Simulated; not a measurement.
# Calculated records

### Lattice dynamics of ZnSe (Stilleite, F-43m)

The structure is cubic, space group F-43m (No. 216). The conventional cell has a = 5.733 Å, b = 5.733 Å, c = 5.733 Å, α = 90.00°, β = 90.00°, γ = 90.00°. Nearest to Zn lie 4 Se at 2.48 Å. Nearest to Se lie 4 Zn at 2.48 Å. Farther neighbours and most contacts between anions are not listed.

```
method                                                  : DFT PBE, scalar-relativistic, plane waves, PAW
program                                                 : unnamed code
settings of one run                                     : cutoff 420 eV, 8×8×8 k-mesh, fixed occupations, PAW set soft 2
cost                                                    : 3 runs, 15 s in all on 8 threads of Arm Neoverse V2, shared host (the runs of this entry)
notes                                                   : The program’s warnings: field response mesh resolution. With the field response the log warns that the k mesh is coarse for the force constants too, so the frequencies may not be converged. With the macroscopic field of the longitudinal modes the top of the zone-centre spectrum lies at 235 cm⁻¹, against 195 cm⁻¹ without it. These are harmonic frequencies at zero temperature: anharmonic shifts, linewidths and thermal expansion are left out.
space group after relaxation (within 0.01 Å)            : F-43m
volume per atom                                         : 23.5 Å³
gap on the k-mesh                                       : 1.15 eV
highest optical mode at the zone centre (no LO-TO term) : 195 cm⁻¹
top of the zone-centre spectrum with the field          : 235 cm⁻¹
lowest optical zone-centre mode                         : 195 cm⁻¹
mean high-frequency dielectric constant                 : 7.37
mean static dielectric constant                         : 10.8
largest Born charge (third of the trace)                : 2.11 e
imaginary modes at Γ (the only wavevector solved)       : none
```

The structure is stable against zone-centre distortions, since no mode there is imaginary; other wavevectors were not solved, so zone-boundary instabilities are untested. Without the field, the optical modes at Γ form one degenerate level at 195 cm⁻¹.

[Logs are printed without paths, hosts, clocks, repeated set-up lines and the standing remarks that a program may print on its own settings, such as how far it seeks lower states.]

[Hosts, paths, dates, database ids (printed as entryN), source tags and the programs' standing remarks are cut or masked in the printed files.]
